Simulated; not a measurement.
# F_O in ZrO2 (P2_1/c): charge-transition levels and formation energies, part 2 of 2

Aim: at which Fermi levels does F_O in ZrO2 (P2_1/c) change its charge? The model is a cell of 96 host atoms with 1 O taken out and 1 F put in.

Place-levels on r2SCAN runs: charge-transition levels and formation energies with image-charge correction and potential alignment at the atomic sites; PAW set soft_1.

So far: The structure; The runs of each charge state; Levels against the band edges, r2SCAN.

## (3) Levels against the band edges, r2SCAN (continued)

Levels between the charges placed, in eV above the valence top:

|  | gap (eV) | (+1/0) | (0/−1) |
| --- | --- | --- | --- |
| r2SCAN | 4.16 | 4.16 | 4.20 |

Corrections by state:

| charge | moment (μB) | image terms and alignment (eV) | band filling (eV) | ε used | over the lowest of its charge, as the program ranks them, band filling apart (eV) |
| --- | --- | --- | --- | --- | --- |
| +1 | 0.0 | 0.080 | - | principal values (17.55, 22.75, 24.92) | 0.000 |
| 0 | 1.0 | 0.000 | - | - | 0.000 |
| −1 | 0.0 | 0.016 | -0.087 | principal values (17.55, 22.75, 24.92) | 0.000 |
| −1 | 2.0 | 0.014 | - | principal values (17.55, 22.75, 24.92) | 0.067 |

The charged structures listed were also run neutral, and place-levels reads from each pair, by the potential or the spins, how wide the charge is by which they differ; that can be the carrier of either run.

| charge | rms radius (Å) | spread where it is widest against the cell (Å) | wide from (Å) | reading |
| --- | --- | --- | --- | --- |
| +1 | 7.3 | 4.80 | 1.76 | wide |
| −1 | 7.3 | 4.69 | 1.81 | wide |

The neutral runs of these pairs need not share the spin of the lowest neutral state, and very wide values only mean spread over the cell.

From the program's caveats on the states, each cut to its opening words:

- charge +1: it parts from the run at its places by a charge that spreads by about 4.8 Å along one vector (1.8 Å or more is wide), by its potential at epsilon [[5.41, 0, [...]
- charge 0 (1 μB), −1 (2 μB): flagged: stability check not made
- charge −1: it parts from the run at its places by a charge that spreads by about 4.7 Å along one vector (1.8 Å or more is wide), by its potential at epsilon [[5.41, 0, [...]
- charge −1: a band-filling correction moves a carrier to the host's band edge, which changes its energy by -0.087 eV
- charge −1: its sublattices stand up to 0.0252 Å off the host's, which by the two runs' forces adds about +0.01 eV to its energy against the host's, and moves the band [...]
- charge −1: its displacements don't fall off away from the defect: farther atoms stand 0.014 Å off the host's places
- charge −1 (2 μB): it parts from the run at its places by a charge that spreads by about 4.3 Å along one vector (1.8 Å or more is wide), by its potential at epsilon [[5.41, 0, [...]
- charge −1 (2 μB): its displacements don't fall off away from the defect: farther atoms stand 0.017 Å off the host's places
- charge −1 (2 μB): its moments are held at its close (magnetization.spin_locking), by a field of 0.042 eV a Bohr magneton, and its energy and levels are of the state that this [...]

The host's formation energy from the elements is -3.743 eV per atom; it sets how far the chemical potentials can move.

Limit set by the element alone; other compounds of these elements are not counted. Chemical potentials from the elements' reference states: O 0.00 eV, Zr -11.23 eV, F 0.00 eV. Formation energies (O-rich), with the Fermi level at the valence top and at the conduction bottom (gap 4.16 eV):

| charge | at valence top (eV) | at conduction bottom (eV) | correction included (eV) |
| --- | --- | --- | --- |
| +1 | -3.12 | 1.04 | 0.08 |
| 0 | 1.04 | 1.04 | 0.00 |
| −1 | 5.24 | 1.08 | -0.07 |

```json
{"Fermi level (eV)": "0.00", "lowest formation energy (eV)": "-3.12"}
{"Fermi level (eV)": "0.38", "lowest formation energy (eV)": "-2.74"}
{"Fermi level (eV)": "0.76", "lowest formation energy (eV)": "-2.36"}
{"Fermi level (eV)": "1.13", "lowest formation energy (eV)": "-1.98"}
{"Fermi level (eV)": "1.51", "lowest formation energy (eV)": "-1.60"}
{"Fermi level (eV)": "1.89", "lowest formation energy (eV)": "-1.23"}
{"Fermi level (eV)": "2.27", "lowest formation energy (eV)": "-0.85"}
{"Fermi level (eV)": "2.65", "lowest formation energy (eV)": "-0.47"}
{"Fermi level (eV)": "3.03", "lowest formation energy (eV)": "-0.09"}
{"Fermi level (eV)": "3.40", "lowest formation energy (eV)": "0.29"}
{"Fermi level (eV)": "3.78", "lowest formation energy (eV)": "0.67"}
{"Fermi level (eV)": "4.16", "lowest formation energy (eV)": "1.04"}
```

Limit set by the element alone; other compounds of these elements are not counted. Chemical potentials from the elements' reference states: Zr 0.00 eV, O -5.61 eV, F 0.00 eV. Formation energies (Zr-rich), with the Fermi level at the valence top and at the conduction bottom (gap 4.16 eV):

| charge | at valence top (eV) | at conduction bottom (eV) | correction included (eV) |
| --- | --- | --- | --- |
| +1 | -8.73 | -4.57 | 0.08 |
| 0 | -4.57 | -4.57 | 0.00 |
| −1 | -0.37 | -4.53 | -0.07 |

```tsv
Fermi level (eV)	lowest formation energy (eV)
0.00	-8.73
0.38	-8.35
0.76	-7.97
1.13	-7.60
1.51	-7.22
1.89	-6.84
2.27	-6.46
2.65	-6.08
3.03	-5.70
3.40	-5.33
3.78	-4.95
4.16	-4.57
```

## (4) The same at the relaxations' own k-points

The relaxations' own energies give the levels at their sampling, for comparison.

The input, levels.relax_mesh.yaml:

```yaml
host:
  run: host.relax.run
states: [qm1.relax.run, q0_M1.relax.run, qp1.relax.run, qm1_M2.relax.run]
chemical_potentials:
  O:
    energy: -565.989614
    dataset: <sha256 of the dataset>
  F:
    energy: -806.862156
    dataset: "<sha256 of the dataset>"
```

On the command line:

```
dft place-levels levels.relax_mesh.yaml -- --threads 4 --pin off --max-ram 15073MiB
```

What it wrote:

```text
(+1/0) 4.158 eV above the valence edge, 0.001 eV under the conduction edge
[...]
formation energy of charge +1: -3.115 eV with the Fermi level at the valence edge
formation energy of charge 0: +1.043 eV with the Fermi level at the valence edge
formation energy of charge -1: +5.233 eV with the Fermi level at the valence edge
  edges by r2scan, gap 4.159 eV; the host is sampled to repeats of 14.68 Å
[... the lines on each state left out ...]
```

Wall time 0.14 s (4 threads of Arm Neoverse V2, shared host).

Levels between neighbouring charges, in eV above the valence top:

|  | gap (eV) | (+1/0) | (0/−1) |
| --- | --- | --- | --- |
| one point at (¼, ¼, ¼) | 4.16 | 4.16 | 4.19 |
| a 2×2×2 shifted mesh | 4.16 | 4.16 | 4.20 |

Going from one point at (¼, ¼, ¼) to a 2×2×2 shifted mesh moves the levels that carry no band-filling term by up to 0.00 eV and formation energies against the elements by up to 0.01 eV; band-filling terms, which differ between samplings, are in these energies.

## (5) Summary of results

| Property | Result |
| --- | --- |
| gap of the host | 4.16 eV (r2SCAN) |
| level (plus 1/0) | 4.16 eV above the valence top, at the conduction bottom |
| level (0/minus 1) | 4.20 eV above the valence top, past the conduction bottom (4.28 eV above the valence top without the band-filling term) |
| lowest of the charges placed, just above the valence top (0.02 eV) | +1 |
| lowest of the charges placed, just below the conduction bottom (0.02 eV) | +1 |
| lowest formation energy at mid-gap of the charges run, O-rich | -1.04 eV |
| lowest formation energy at mid-gap of the charges run, Zr-rich | -6.65 eV |

What this shows: Of the charges placed (−1, 0 and +1), +1 is the lowest from 0.02 eV above the valence top to 0.02 eV below the conduction bottom, a gap of 4.16 eV. (+1/0) lies 0.00 eV from a band edge, less than the doubt on such levels. Charges above +1 were not placed, so these runs say nothing of levels that involve them. States placed: +1 at 0 μB; 0 at 1 μB; −1 at 0 μB and 2 μB. Other spin states or structures, where not listed, weren't placed. The program finds carriers beyond a band edge of the host and adds a band-filling term at charge −1 (-0.09 eV); steps to such a charge show no bound level, and a defect level inside a band would be read the same way. F is taken at its element; compounds, which aren't counted here, bound the chemical potentials and would shift these formation energies. The lowest formation energy (Zr-rich) is negative across the gap, so the defect would form by itself: these chemical potentials lie beyond what competing compounds allow, or the host is unstable against it. Going from one point at (¼, ¼, ¼) to a 2×2×2 shifted mesh moves the levels that carry no band-filling term by up to 0.00 eV and formation energies against the elements by up to 0.01 eV; band-filling terms, which differ between samplings, are in these energies. Keep in mind: r2SCAN makes the gap too small and tends to spread out bound carriers; where a gas molecule sets a chemical potential or the host's formation energy, its binding is uncorrected; force components of up to 0.13 eV/Å remain in a run at the final settings.

[Logs are printed without paths, hosts, clocks, repeated set-up lines and the standing remarks that a program may print on its own settings, such as how far it seeks lower states.]

[Hosts, paths, dates, database ids (printed as entryN), source tags and the programs' standing remarks are cut or masked in the printed files.]

[Where a table of states has a column of steps, it counts the stored structures, which are thinned; the runs took as many ionic steps or more.]

[A defect's name tells the site on which it was built; relaxed atoms can leave that site.]

[For some hosts the program warned that the k-mesh of the response run may be too coarse for force constants and the static dielectric constant; such warnings are not shown here.]
